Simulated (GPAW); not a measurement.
The Se K edge of atom 1 in TiSe2 (P-3m1), with 3 Ti at 2.55 Å (pyramidal, site symmetry 3m), was computed in 2 ways: excited-electron core hole (neutral cell) and no core hole. Program and functional: GPAW, LDA, Gaussian full width 2.33 eV up to 4 eV, rising linearly to 3.5 eV at 25 eV; cells of 3 and 9 atoms (the run without a hole in the smaller).

Each run is counted from its own lowest empty level or Fermi level and scaled to a mean of 1 over its first 20 eV.

| E (eV) | run 1 | run 2 |
| --- | --- | --- |
| -2.00 | 0.02 | 0.02 |
| -1.25 | 0.12 | 0.09 |
| -0.50 | 0.36 | 0.30 |
| 0.25 | 0.74 | 0.63 |
| 1.00 | 1.09 | 0.95 |
| 1.75 | 1.30 | 1.18 |
| 2.50 | 1.44 | 1.25 |
| 3.25 | 1.39 | 1.01 |
| 4.00 | 0.99 | 0.58 |
| 4.75 | 0.51 | 0.35 |
| 5.50 | 0.34 | 0.43 |
| 6.25 | 0.46 | 0.68 |
| 7.00 | 0.69 | 0.98 |
| 7.75 | 0.92 | 1.24 |
| 8.50 | 1.10 | 1.42 |
| 9.25 | 1.24 | 1.51 |
| 10.00 | 1.34 | 1.51 |
| 10.75 | 1.38 | 1.45 |
| 11.50 | 1.37 | 1.33 |
| 12.25 | 1.29 | 1.19 |
| 13.00 | 1.18 | 1.08 |
| 13.75 | 1.09 | 1.01 |
| 14.50 | 1.02 | 0.97 |
| 15.25 | 0.95 | 0.93 |
| 16.00 | 0.89 | 0.88 |
| 16.75 | 0.85 | 0.84 |
| 17.50 | 0.83 | 0.82 |
| 18.25 | 0.82 | 0.83 |
| 19.00 | 0.81 | 0.86 |
| 19.75 | 0.80 | 0.91 |
| 20.50 | 0.81 | 0.94 |
| 21.25 | 0.84 | 0.94 |
| 22.00 | 0.88 | 0.94 |
| 22.75 | 0.88 | 0.93 |
| 23.50 | 0.85 | 0.94 |
| 24.25 | 0.82 | 0.95 |
| 25.00 | 0.82 | 0.96 |
| 25.75 | 0.86 | 0.98 |
| 26.50 | 0.90 | 1.00 |
| 27.25 | 0.92 | 1.01 |
| 28.00 | 0.91 | 1.03 |
| 28.75 | 0.89 | 1.04 |
| 29.50 | 0.89 | 1.05 |
| 30.25 | 0.91 | 1.08 |
| 31.00 | 0.96 | 1.11 |
| 31.75 | 1.01 | 1.14 |

Q: Which run is which?

Run 1: no core hole (area from −2 to 6 eV 6.3, main maxima 2.8 eV (1.46), 11.0 eV (1.38), 22.4 eV (0.89) and 27.4 eV (0.92)). Run 2: excited-electron core hole (neutral cell) (area from −2 to 6 eV 5.2, main maxima 2.4 eV (1.26) and 9.6 eV (1.52)). With each curve scaled to its own mean, the area from −2 to 6 eV with the hole is 5.2 against 6.3, and the centre of weight from −1 to 20 eV moves by +0.3 eV (first and strongest maxima below 20 eV: 2.8 eV (1.46) and 11.0 eV (1.38) without the hole, 2.4 eV (1.26) and 9.6 eV (1.52) with it): the near-edge weight falls against the higher-lying part.

Run times and hardware (GPAW, LDA, TiSe2, cutoff 430 eV), all on 4 MPI ranks of AMD EPYC 9R14 (Zen 4), shared host:

| run | atoms | k-mesh | spectrum's k-mesh | empty bands | core hole | wall time |
| --- | --- | --- | --- | --- | --- | --- |
| SCF | 3 | 8×8×4 | – | – | – | 6.9 s |
| core-level spectrum | 3 | 11×11×6 | 8×8×5 | 47 | – | 20 s |
| core-level spectrum | 9 | 4×5×5 | 5×5×5 | 134 | XCH | 2.2 min |

[Hosts, paths, dates, database ids (printed as entryN), source tags and the programs' standing remarks are cut or masked in the printed files.]

[Lists of maxima count a maximum above −3 eV only where it reaches 4 % of the highest in the window and stands out from its surroundings by 2 % of it (1.5 % where it reaches 55 %); shoulders and weaker maxima are passed over, and of the rest the first, up to two pre-edge ones and the few strongest are named.]
